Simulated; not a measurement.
# V_O in CaO (Fm-3m), charge +1

How does the lattice of CaO (Fm-3m) respond to V_O at charge +1, and which states lie at the filling edge? The model is a cell of 54 host atoms with 1 O taken out.

Calculated with an electronic-structure code; plane-wave PAW DFT, r2SCAN; relaxation and single points of a defect supercell at fixed charge in a uniform background.

## Step 1: The structure

The cell holds 53 atoms: 27 Ca and 26 O. Cell: a = 10.173 Å, b = 10.173 Å, c = 10.173 Å, α = 60.0°, β = 60.0°, γ = 60.0°. It derives from CaO (space group Fm-3m). Nearest the centre at fractional (0.500, 0.500, 0.500): Ca46 at 2.40 Å, Ca50 at 2.40 Å, Ca34 at 2.40 Å, Ca28 at 2.40 Å, Ca44 at 2.40 Å, Ca32 at 2.40 Å, O22 at 3.39 Å, O24 at 3.39 Å. The cell carries charge +1.

Screening for the image-charge correction: ε∞ = 3.85, ε0 = 16.67, computed on the host (DFPT, PBEsol, on the r2SCAN cell), and a cell off the functional's own equilibrium shifts the ionic part.

The cell's shortest repeat is 10.2 Å.

The run is spin-polarised, with the moment locked to 1 μB.

## Step 2: Relaxation, r2SCAN

Random displacements of about 0.05 Å break the site symmetry at the start, so that the relaxation can reach a distorted minimum if there is one. Forces are taken at one point at (¼, ¼, ¼). The cell holds 1 electron fewer than the neutral one, with a uniform background that keeps it neutral on the whole. The electron count is odd, so at least one spin is unpaired; this run locks the moment at 1 μB.

qp1_M1.relax/input.yaml reads:

```yaml
crystal:
  lattice:
    - [0.0, 7.19307716, 7.19307716]
    - [7.19307716, 0.0, 7.19307716]
    - [7.19307716, 7.19307716, 0.0]
  atoms:
    - { symbol: Ca, position: [0.0, 0.0, 0.0] }
    - { symbol: O, position: [0.16666667, 0.16666667, 0.16666667] }
    - { symbol: Ca, position: [0.0, 0.0, 0.33333333] }
    - { symbol: O, position: [0.16666667, 0.16666667, 0.5] }
    - { symbol: Ca, position: [0.0, 0.0, 0.66666667] }
    - { symbol: O, position: [0.16666667, 0.16666667, 0.83333333] }
    - { symbol: Ca, position: [0.0, 0.33333333, 0.0] }
    - { symbol: O, position: [0.16666667, 0.5, 0.16666667] }
    - { symbol: Ca, position: [0.0, 0.33333333, 0.33333333] }
    - { symbol: O, position: [0.16666667, 0.5, 0.5] }
    - { symbol: Ca, position: [0.0, 0.33333333, 0.66666667] }
    - { symbol: O, position: [0.16666667, 0.5, 0.83333333] }
    - { symbol: Ca, position: [0.0, 0.66666667, 0.0] }
    - { symbol: O, position: [0.16666667, 0.83333333, 0.16666667] }
    - { symbol: Ca, position: [0.0, 0.66666667, 0.33333333] }
    - { symbol: O, position: [0.16666667, 0.83333333, 0.5] }
    - { symbol: Ca, position: [0.0, 0.66666667, 0.66666667] }
    - { symbol: O, position: [0.16666667, 0.83333333, 0.83333333] }
    - { symbol: Ca, position: [0.33333333, 0.0, 0.0] }
    - { symbol: O, position: [0.5, 0.16666667, 0.16666667] }
    - { symbol: Ca, position: [0.33333333, 0.0, 0.33333333] }
    - { symbol: O, position: [0.5, 0.16666667, 0.5] }
    - { symbol: Ca, position: [0.33333333, 0.0, 0.66666667] }
    - { symbol: O, position: [0.5, 0.16666667, 0.83333333] }
    - { symbol: Ca, position: [0.33333333, 0.33333333, 0.0] }
    - { symbol: O, position: [0.5, 0.5, 0.16666667] }
    - { symbol: Ca, position: [0.33333333, 0.33333333, 0.33333333] }
    - { symbol: Ca, position: [0.33333333, 0.33333333, 0.66666667] }
    - { symbol: O, position: [0.5, 0.5, 0.83333333] }
    - { symbol: Ca, position: [0.33333333, 0.66666667, 0.0] }
    - { symbol: O, position: [0.5, 0.83333333, 0.16666667] }
    - { symbol: Ca, position: [0.33333333, 0.66666667, 0.33333333] }
    - { symbol: O, position: [0.5, 0.83333333, 0.5] }
    - { symbol: Ca, position: [0.33333333, 0.66666667, 0.66666667] }
    - { symbol: O, position: [0.5, 0.83333333, 0.83333333] }
    - { symbol: Ca, position: [0.66666667, 0.0, 0.0] }
    - { symbol: O, position: [0.83333333, 0.16666667, 0.16666667] }
    - { symbol: Ca, position: [0.66666667, 0.0, 0.33333333] }
    - { symbol: O, position: [0.83333333, 0.16666667, 0.5] }
    - { symbol: Ca, position: [0.66666667, 0.0, 0.66666667] }
    - { symbol: O, position: [0.83333333, 0.16666667, 0.83333333] }
    - { symbol: Ca, position: [0.66666667, 0.33333333, 0.0] }
    - { symbol: O, position: [0.83333333, 0.5, 0.16666667] }
    - { symbol: Ca, position: [0.66666667, 0.33333333, 0.33333333] }
    - { symbol: O, position: [0.83333333, 0.5, 0.5] }
    - { symbol: Ca, position: [0.66666667, 0.33333333, 0.66666667] }
    - { symbol: O, position: [0.83333333, 0.5, 0.83333333] }
    - { symbol: Ca, position: [0.66666667, 0.66666667, 0.0] }
    - { symbol: O, position: [0.83333333, 0.83333333, 0.16666667] }
    - { symbol: Ca, position: [0.66666667, 0.66666667, 0.33333333] }
    - { symbol: O, position: [0.83333333, 0.83333333, 0.5] }
    - { symbol: Ca, position: [0.66666667, 0.66666667, 0.66666667] }
    - { symbol: O, position: [0.83333333, 0.83333333, 0.83333333] }
  host:
    repeats: [3, 3, 3]
    atoms:
      - { symbol: Ca, position: [0.0, 0.0, 0.0] }
      - { symbol: O, position: [0.5, 0.5, 0.5] }
total_charge: 1
basis:
  ecutwfc: 500
  xc_grid: 2
hamiltonian:
  xc: r2scan
  pseudopotentials: { kind: paw, paw: { folder: soft_1 } }
kpoints:
  mp_grid: { grid: [1, 1, 1], shift: [0.25, 0.25, 0.25] }
magnetization:
  spin_polarized: true
  initial_magnetization: 1
  spin_locking: { lock_magnetization: hard }
scf:
  occupations: { method: fixed }
  max_iter: 80
output:
  forces: true
  charged_corrections:
    epsilon: 3.85
    static_epsilon: 16.67
    defect_position: [0.5, 0.5, 0.5]
relax:
  f_tol: 0.02
  max_steps: 80
  random_displacement: { amplitude: 0.05, seed: 4572 }
checkpoint:
  write: "../qp1_M1.relax.run"
  compress: false
  write_wavefunctions: true
  write_every: 100000
```

Started as:

```
$ dft run input.yaml --threads 8 --pin off --max-ram 15073MiB --backend cpu --events-out ev --progress --plain --runs-dir out
```

Numbers of over 12 decimals in the logs are rounded to 6 here.

The program printed:

```text
[... repeated set-up lines and file paths are left out, and long positions are rounded to six places ...]
Warning: This run holds its total moment fixed (magnetization.spin_locking.lock_magnetization: hard) and mixes its density by anderson or broyden (scf.mixing.algorithm, typed or taken by auto). [...]
Engine: dft, aarch64-unknown-linux-gnu
Pseudopotentials: kind: paw
Pseudopotential: Ca, paw, valence charge 10, recommended cutoff 500 eV (meta_gga), soft_1/Ca.paw
Pseudopotential: O, paw, valence charge 6, recommended cutoff 500 eV (meta_gga), soft_1/O.paw
Functional definition: r2SCAN
  parameter k0 = 0.174
  parameter k1 = 0.065
  parameter a1 = 4.9479
  exchange = r2scan_x(k0 = k0, k1 = k1, a1 = a1)
  correlation = r2scan_c
Crystal: 53 atoms, lattice volume = 744.345 Å³
Basis set: ecut = 500 eV, 18883 PW (Γ), exchange–correlation on 150×150×150 points (8 copies of the dense FFT grid, shifted against one another)
Bands: 266, of which v1, the nominal top of the filled ones, is band 213 counted from 1 (212 counted from 0)
Symmetry: 1 space group operations
k-points: 1
Non-local potential: Ca, projectors of the file, l = 0: 3, l = 1: 2, l = 2: 2
Non-local potential: O, projectors of the file, l = 0: 2, l = 1: 2, l = 2: 1
PAW form: soft (Blöchl's): semilocal exchange-correlation on the pseudo side does not see the compensation charge
PAW frozen core: Ca, regenerated for the run's functional (the file was generated under x = pbe(κ = 0.804, μ = 0.219515), c = pbe(β = 0.066725))
PAW frozen core: O, regenerated for the run's functional (the file was generated under x = pbe(κ = 0.804, μ = 0.219515), c = pbe(β = 0.066725))
PAW one-centre angular grid: Ca, 302 points (default); XC on 160 Gauss nodes
PAW one-centre angular grid: O, 302 points (default); XC on 160 Gauss nodes
Initial density: superposition of atomic densities (chi_scale 0.1, normalization cell, long waves kept (reshape's long-wave potential 0.32 eV rms))
Starting moments: Σ|m| = 1 μB on 53 of 53 sites
Initial wavefunctions: pseudopotential atomic-orbital guess
Functional: x = r2scan, c = r2scan; τ floored in thin density (d = 2e-4 eV/Å³)
SCF iter   1: F=—  HF=-64081.091424 eV  |F-HF|=—  |Δ(HF+E_count)|=         —  Δρ=4.42e-2 (↑4.39e-2 ↓4.42e-2)  dr2=5.24e1  dr2_τ=3.02e-1  dr2_m=4.79e-2  M=1.000 μB ∫|m|=1.060 μB  β_m=1.20  ethr=3.10e-3  ⟨swp⟩=11.0  Hψ=2265  notcnv=0  defer=94
preconditioner: auto → Resta (q_TF=auto, 2.485 Å⁻¹)  ε∞=3.0  [insulator: Δε(μ)=0.558 eV  Ē_g=18.311 eV  n_scr=180 (ndim 8)  ℏωp=26.2 eV  f_vac=0.000  ε∞_Penn≈3.0]
spin=Collinear: Resta preconditioning applied to the charge; magnetization (m = ρ↑ − ρ↓) channel mixes plain (no charge-response kernel on spin).
SCF iter   2: F=—  HF=-64075.650678 eV  |F-HF|=—  |Δ(HF+E_count)|=    5.44e0  Δρ=1.90e-2 (↑1.90e-2 ↓1.89e-2)  dr2=1.13e1  dr2_τ=2.18e-1  dr2_m=3.58e-3  M=1.000 μB ∫|m|=1.106 μB  β_m=1.20  ethr=3.10e-3  ⟨swp⟩=4.0  Hψ=1088  notcnv=0  defer=101  κ⁻¹=1.0e0(r=1)
SCF iter   3: F=—  HF=-64075.209184 eV  |F-HF|=—  |Δ(HF+E_count)|=   4.41e-1  Δρ=1.22e-2 (↑1.22e-2 ↓1.22e-2)  dr2=4.94e0  dr2_τ=5.65e-2  dr2_m=1.92e-4  M=1.000 μB ∫|m|=1.066 μB  β_m=1.20  ethr=2.65e-3  ⟨swp⟩=3.5  Hψ=850  notcnv=0  defer=100  κ⁻¹=3.7e-2(r=2)
SCF iter   4: F=—  HF=-64076.385716 eV  |F-HF|=—  |Δ(HF+E_count)|=    1.18e0  Δρ=4.67e-3 (↑4.64e-3 ↓4.67e-3)  dr2=5.44e-1  dr2_τ=9.37e-3  dr2_m=5.19e-4  M=1.000 μB ∫|m|=1.038 μB  β_m=1.20  ethr=1.16e-3  ⟨swp⟩=2.5  Hψ=877  notcnv=0  defer=100  κ⁻¹=7.0e-3(r=3)
SCF iter   5: F=—  HF=-64076.548102 eV  |F-HF|=—  |Δ(HF+E_count)|=   1.62e-1  Δρ=2.89e-3 (↑2.89e-3 ↓2.88e-3)  dr2=1.36e-1  dr2_τ=3.78e-3  dr2_m=2.91e-5  M=1.000 μB ∫|m|=1.037 μB  β_m=1.20  ethr=1.28e-4  ⟨swp⟩=4.5  Hψ=949  notcnv=0  defer=100  κ⁻¹=8.4e-4(r=4)
SCF iter   6: F=—  HF=-64076.591767 eV  |F-HF|=—  |Δ(HF+E_count)|=   4.37e-2  Δρ=5.43e-4 (↑5.43e-4 ↓5.20e-4)  dr2=5.21e-3  dr2_τ=1.50e-4  dr2_m=1.00e-4  M=1.000 μB ∫|m|=1.037 μB  β_m=1.20  ethr=3.21e-5  ⟨swp⟩=3.0  Hψ=774  notcnv=0  defer=100  κ⁻¹=1.3e-4(r=5)
SCF iter   7: F=—  HF=-64076.595700 eV  |F-HF|=—  |Δ(HF+E_count)|=   3.93e-3  Δρ=2.73e-4 (↑2.72e-4 ↓2.73e-4)  dr2=9.20e-4  dr2_τ=5.71e-5  dr2_m=7.16e-6  M=1.000 μB ∫|m|=1.036 μB  β_m=1.20  ethr=1.23e-6  ⟨swp⟩=3.5  Hψ=660  notcnv=0  defer=103  κ⁻¹=1.6e-5(r=6)
SCF iter   8: F=—  HF=-64076.596400 eV  |F-HF|=—  |Δ(HF+E_count)|=   7.01e-4  Δρ=1.73e-4 (↑1.73e-4 ↓1.72e-4)  dr2=3.14e-4  dr2_τ=2.22e-5  dr2_m=3.36e-6  M=1.000 μB ∫|m|=1.036 μB  β_m=1.20  ethr=2.16e-7  ⟨swp⟩=2.5  Hψ=810  notcnv=0  defer=103  κ⁻¹=4.7e-6(r=7)
SCF iter   9: F=—  HF=-64076.596938 eV  |F-HF|=—  |Δ(HF+E_count)|=   5.38e-4  Δρ=4.07e-5 (↑3.69e-5 ↓4.07e-5)  dr2=2.24e-5  dr2_τ=8.77e-7  dr2_m=1.56e-7  M=1.000 μB ∫|m|=1.036 μB  β_m=1.20  ethr=7.38e-8  ⟨swp⟩=2.0  Hψ=867  notcnv=0  defer=103  κ⁻¹=4.8e-7(r=8)
SCF iter  10: F=-64076.596936 eV  HF=-64076.596936 eV  |F-HF|=2.27e-7  |Δ(HF+E_count)|=   2.22e-6  Δρ=1.38e-5 (↑1.38e-5 ↓1.29e-5)  dr2=4.29e-6  dr2_τ=6.28e-8  dr2_m=3.12e-8  M=1.000 μB ∫|m|=1.036 μB  ethr=2.35e-9  ⟨swp⟩=3.5  Hψ=1392  notcnv=0
SCF 1 converged in 10 iterations: F = -64076.596936 eV  dr2 = 4.29e-6
  greatest PAW one-centre occupation: 0.995 electrons in one spin orbital (limit 2), on the Ca atom at site 31 (counted from 0), in its partial waves of l = 0
relax step   1: F+E_penalty+E_count = -64076.59693562 eV  Δ(F+E_penalty+E_count) = +0.000e0 eV  max|allowed force component| = 1.890e0 eV/Å  Δτ_max = 0.0000 Å  (10 SCF iters, dr2 threshold 1.00e-5 eV, accepted)
[... the SCF cycles and remarks between the steps are left out from here to the last step ...]
relax step   2: F+E_penalty+E_count = -64077.52040455 eV  Δ(F+E_penalty+E_count) = -9.235e-1 eV  max|allowed force component| = 7.566e-1 eV/Å  Δτ_max = 0.1949 Å  (7 SCF iters, dr2 threshold 1.00e-4 eV, accepted)
relax step   3: F+E_penalty+E_count = -64077.76450263 eV  Δ(F+E_penalty+E_count) = -2.441e-1 eV  max|allowed force component| = 5.298e-2 eV/Å  Δτ_max = 0.0710 Å  (7 SCF iters, dr2 threshold 3.58e-5 eV, accepted)
SCF iter   1: F=—  HF=-64077.762436 eV  |F-HF|=—  |Δ(HF+E_count)|=         —  Δρ=1.16e-4 (↑1.12e-4 ↓1.16e-4)  dr2=4.20e-4  dr2_τ=6.86e-4  dr2_m=9.37e-7  M=1.000 μB ∫|m|=1.032 μB  β_m=1.20  ethr=6.38e-7  ⟨swp⟩=5.0  Hψ=1336  notcnv=0  defer=101
SCF iter   2: F=—  HF=-64077.763744 eV  |F-HF|=—  |Δ(HF+E_count)|=   1.31e-3  Δρ=7.79e-5 (↑7.62e-5 ↓7.79e-5)  dr2=2.01e-4  dr2_τ=2.88e-6  dr2_m=1.32e-7  M=1.000 μB ∫|m|=1.032 μB  β_m=1.20  ethr=9.89e-8  ⟨swp⟩=2.0  Hψ=996  notcnv=0  defer=101  κ⁻¹=1.0e0(r=1)
SCF iter   3: F=—  HF=-64077.763693 eV  |F-HF|=—  |Δ(HF+E_count)|=   5.08e-5  Δρ=3.49e-5 (↑3.49e-5 ↓3.40e-5)  dr2=3.12e-5  dr2_τ=6.38e-7  dr2_m=1.11e-7  M=1.000 μB ∫|m|=1.032 μB  β_m=1.20  ethr=4.74e-8  ⟨swp⟩=2.0  Hψ=810  notcnv=0  defer=97  κ⁻¹=1.0e-1(r=2)
SCF iter   4: F=—  HF=-64077.765143 eV  |F-HF|=—  |Δ(HF+E_count)|=   1.45e-3  Δρ=1.55e-5 (↑1.53e-5 ↓1.55e-5)  dr2=3.32e-6  dr2_τ=1.30e-7  dr2_m=8.81e-9  M=1.000 μB ∫|m|=1.032 μB  β_m=1.20  ethr=7.33e-9  ⟨swp⟩=2.0  Hψ=810  notcnv=0  defer=94  κ⁻¹=2.5e-3(r=3)
SCF iter   5: F=—  HF=-64077.765143 eV  |F-HF|=—  |Δ(HF+E_count)|=   2.53e-7  Δρ=7.47e-6 (↑7.47e-6 ↓7.41e-6)  dr2=8.41e-7  dr2_τ=3.18e-8  dr2_m=5.58e-9  M=1.000 μB ∫|m|=1.032 μB  β_m=1.20  ethr=7.82e-10  ⟨swp⟩=2.0  Hψ=678  notcnv=0  defer=94  κ⁻¹=5.0e-4(r=4)
SCF iter   6: F=—  HF=-64077.765143 eV  |F-HF|=—  |Δ(HF+E_count)|=   1.43e-7  Δρ=2.43e-6 (↑2.23e-6 ↓2.43e-6)  dr2=1.21e-7  dr2_τ=3.28e-9  dr2_m=3.91e-9  M=1.000 μB ∫|m|=1.032 μB  β_m=1.20  ethr=1.98e-10  ⟨swp⟩=2.0  Hψ=861  notcnv=0  defer=94  κ⁻¹=1.4e-4(r=5)
SCF iter   7: F=-64077.765143 eV  HF=-64077.765143 eV  |F-HF|=2.79e-9  |Δ(HF+E_count)|=   9.74e-9  Δρ=1.26e-6 (↑1.26e-6 ↓1.26e-6)  dr2=2.73e-8  dr2_τ=8.68e-10  dr2_m=1.21e-10  M=1.000 μB ∫|m|=1.032 μB  ethr=2.35e-11  ⟨swp⟩=3.5  Hψ=1391  notcnv=0
SCF 4 converged in 7 iterations: F = -64077.765143 eV  dr2 = 2.73e-8
relax step   4: F+E_penalty+E_count = -64077.76514336 eV  Δ(F+E_penalty+E_count) = -6.407e-4 eV  max|allowed force component| = 1.053e-2 eV/Å  Δτ_max = 0.0035 Å  (7 SCF iters, accepted)
NSCF: frozen V_eff on 1 k-points
the band table was solved once a step of the walk had ended and its energy, with any forces and stress, was formed, with the checks that follow a solve (2397 applications of the Hamiltonian). They found nothing against the state; [...]
iter 1 solved again at ethr=6.44e-12 eV; its pass at ethr=3.10e-3 eV (dr2=2.74e-8 eV) is discarded
SCF iter   1: F=—  HF=-64077.765143 eV  |F-HF|=—  |Δ(HF+E_count)|=         —  Δρ=1.26e-6 (↑1.26e-6 ↓1.26e-6)  dr2=2.73e-8  dr2_τ=8.68e-10  dr2_m=1.21e-10  M=1.000 μB ∫|m|=1.032 μB  β_m=1.20  ethr=6.44e-12  ⟨swp⟩=1.0  Hψ=1476  notcnv=0
SCF iter   2: F=-64077.765143 eV  HF=-64077.765143 eV  |F-HF|=3.67e-9  |Δ(HF+E_count)|=   2.18e-9  Δρ=9.17e-7 (↑9.13e-7 ↓9.17e-7)  dr2=1.56e-8  dr2_τ=4.64e-10  dr2_m=3.96e-12  M=1.000 μB ∫|m|=1.032 μB  ethr=6.42e-12  ⟨swp⟩=2.5  Hψ=972  notcnv=0
SCF 5 converged in 2 iterations: F = -64077.765143 eV  dr2 = 1.56e-8
NSCF: frozen V_eff on 1 k-points
the band table was solved once a step of the walk had ended and its energy, with any forces and stress, was formed, with the checks that follow a solve (1736 applications of the Hamiltonian). They found nothing against the state; [...]
SCF converged after 2 iterations
Stability not checked: this state was not tested for a lower state beside it, because the mixer in use, unlike msr1, does not test its closes by its own steps (another_mixer; see scf.mixing.algorithm and scf.lower_state_search)
Magnetization: 1.0000 μB (213.0000 up, 212.0000 down)
Absolute magnetization: 1.0349 μB (∫|ρ↑−ρ↓|, with the PAW one-centre terms)
Spin contamination: 0.0010 ħ² per cell (⟨S²⟩ above its minimum at these occupations)
Per-site moments (μB) at R_I (Å): [(0.000646304, 0.987576), (5.48343407438914e-5, 0.987099), (0.000539548, 0.987099), [... 50 left out ...]
Free energy (F): -64077.765143 eV
Harris-Foulkes:  -64077.765143 eV  (|F-HF|=3.67e-9)
Internal energy: -64077.765143 eV  (E = F + TS)
E sigma→0 (E₀):  -64077.765143 eV
Fermi energy:    9.151602 (↑ 9.151602, ↓ 7.262476) eV
--- Per-component energies (eV) ---
  E_band       = -3085.329570
  E_kinetic    = 11341.075154
  E_local      = -24326.405414  (includes V_loc(G=0)·N_el)
  E_nonlocal   = 3761.870010
  E_hartree    = 8149.933376
  E_xc         = -5324.469892
  E_vxc        = -7580.658331  (∫ρ·V_xc dr)
  E_paw        = -27801.123716  (= ΣΔE_a)
  E_vpaw       = -3046.618189  (= ΣTr[D̂ρ^β])
  E_aug_tail   = 0.006925  (compensation charges beyond the density's cutoff)
  E_vtau       = 465.533356  (kinetic-family band-sum trace: ∫τ·v_τ [+ j·A + Jᵃ·Aᵃ] dr)
  E_ewald      = -29871.863147
  E_core_change = -6.788439  (= ΣΔE_core)
  E_smearing   = -0.000000  (= −TS)
  E_closure    = -0.000000  (closes the sum)
  E_deformation_potential = 19.186714  (in the stress; not in F)
  Σ components = -64077.765143   (vs F -64077.765143, Δ=0.00e0)
--- Forces (eV/Å), atoms counted from 1 ---
  atom   1  Ca     0.00222029    -0.00102682    -0.00060079
  atom   2  O     -0.00471534    -0.00021075     0.00170436
  [... 9 atoms left out ...]
  atom  12  O     -0.00170576    -0.00012679    -0.00139177
  [... 3 atoms left out ...]
  atom  16  O     -0.00207650     0.00212325    -0.00133433
  [... 11 atoms left out ...]
  atom  28  Ca     0.00257014    -0.00030125    -0.00641075
  atom  29  O     -0.00207992     0.00051812     0.00176608
  [... 1 atom left out ...]
  atom  31  O     -0.00559385    -0.00243729    -0.00097899
  atom  32  Ca     0.00177720    -0.01006008    -0.00018822
  [... 1 atom left out ...]
  atom  34  Ca     0.00871280    -0.00013732     0.00306555
  [... 9 atoms left out ...]
  atom  44  Ca    -0.00247826    -0.00282215     0.00116279
  [... 1 atom left out ...]
  atom  46  Ca     0.00532285     0.00873921     0.00371178
  [... 3 atoms left out ...]
  atom  50  Ca     0.00708885     0.00541572     0.00881456
  [... 3 atoms left out ...]
  max |Σ_I F_I| component: 4.91e-2 eV/Å
--- Charged-cell corrections in eV (Makov–Payne, q = +1.000 e, ε = 16.670) ---
  F (periodic)     = -64077.765143  (uncorrected; the corrections below are reported, never added to it)
  E_corr1          = +0.137647  (monopole, q²α_M/2εL)
  F Makov-Payne    = -64077.627496  (F + E_corr1; no measured alignment; for a localised charge, not one spread in a band: unchecked)
  no potential alignment in this run, which stands beside a crystal: run the host's input off dft write-host-input, and read the two finished runs by dft place-levels (neither reads a slab, a wire or a sheet, whose cell leaves a vacuum)
--- Band table (eV) ---
  k-point 0 ↑: bands = ["-31.7810", "-31.7580", "-31.7557", "-31.7553", [... 258 left out ...] "15.7068", "15.7223", "15.7472", "15.7881"]
  k-point 0 ↓: bands = ["-31.7518", "-31.7291", "-31.7263", "-31.7259", [... 258 left out ...] "15.7260", "15.7276", "15.7673", "15.7927"]
--- Relaxed structure (4 steps of the walk, 4 accepted, 0 SCFs on fresh bases) ---
  F+E_penalty+E_count = -64077.76514336 eV   max|allowed force component| = 1.053e-2 eV/Å
  atoms:
    - { symbol: Ca, position: [0.000519, 0.000165, -0.000221] }
    - { symbol: O, position: [0.166794, 0.166588, 0.166293] }
    [... 9 atoms left out ...]
    - { symbol: O, position: [0.169406, 0.500211, 0.830921] }
    [... 3 atoms left out ...]
    - { symbol: O, position: [0.169398, 0.831330, 0.499798] }
    [... 11 atoms left out ...]
    - { symbol: Ca, position: [0.326069, 0.325717, 0.674084] }
    - { symbol: O, position: [0.500451, 0.500237, 0.830872] }
    [... 1 atom left out ...]
    - { symbol: O, position: [0.500455, 0.831292, 0.168850] }
    - { symbol: Ca, position: [0.326106, 0.674408, 0.325404] }
    [... 1 atom left out ...]
    - { symbol: Ca, position: [0.326178, 0.674552, 0.674268] }
    [... 9 atoms left out ...]
    - { symbol: Ca, position: [0.674832, 0.325645, 0.325386] }
    [... 1 atom left out ...]
    - { symbol: Ca, position: [0.674892, 0.325839, 0.674208] }
    [... 3 atoms left out ...]
    - { symbol: Ca, position: [0.674916, 0.674518, 0.325483] }
    [... 3 atoms left out ...]
```

The job ended after 2.9 min (8 threads of Arm Neoverse N1, shared host; peak memory 3.2 GiB; 20 min of CPU time).

The steps of the relaxation:

| step | energy less that of the first step (eV) | largest force component (eV/Å) |
| --- | --- | --- |
| 1 | 0.0000 | 1.8902 |
| 2 | -0.9235 | 0.7566 |
| 3 | -1.1676 | 0.0530 |
| 4 | -1.1682 | 0.0105 |

The atoms that moved most (Å, from the sites as typed, ahead of the random displacement, the mean shift of all atoms taken out):

| atom | dx | dy | dz | length |
| --- | --- | --- | --- | --- |
| Ca44 | -0.113 | -0.001 | -0.001 | 0.113 |
| Ca28 | -0.002 | -0.001 | -0.112 | 0.112 |
| Ca34 | 0.111 | 0.001 | 0.001 | 0.111 |
| Ca32 | -0.001 | -0.111 | -0.001 | 0.111 |
| Ca46 | 0.000 | 0.111 | 0.001 | 0.111 |
| Ca50 | 0.000 | 0.001 | 0.111 | 0.111 |
| O43 | 0.017 | 0.000 | -0.017 | 0.024 |
| O10 | 0.001 | 0.017 | 0.017 | 0.024 |

The largest force component ends at 0.0105 eV/Å, within the tolerance of 0.02 eV/Å. The energy fell by 1.17 eV, counted from the randomly displaced start.

The atoms nearest to the centre after the run:

| atom | distance (Å) |
| --- | --- |
| Ca28 | 2.505 |
| Ca32 | 2.507 |
| Ca34 | 2.509 |
| Ca44 | 2.510 |
| Ca46 | 2.511 |
| Ca50 | 2.514 |
| O10 | 3.362 |
| O22 | 3.364 |
| O12 | 3.365 |
| O24 | 3.366 |
| O26 | 3.366 |
| O16 | 3.367 |
| O39 | 3.369 |
| O29 | 3.369 |
| O31 | 3.369 |
| O43 | 3.370 |

(Continued in part 2 of 2.)

[Logs are printed without paths, hosts, clocks, repeated set-up lines and the standing remarks that a program may print on its own settings, such as how far it seeks lower states.]

[Hosts, paths, dates, database ids (printed as entryN), source tags and the programs' standing remarks are cut or masked in the printed files.]

[A defect's name tells the site on which it was built; relaxed atoms can leave that site.]

[For some hosts the program warned that the k-mesh of the response run may be too coarse for force constants and the static dielectric constant; such warnings are not shown here.]
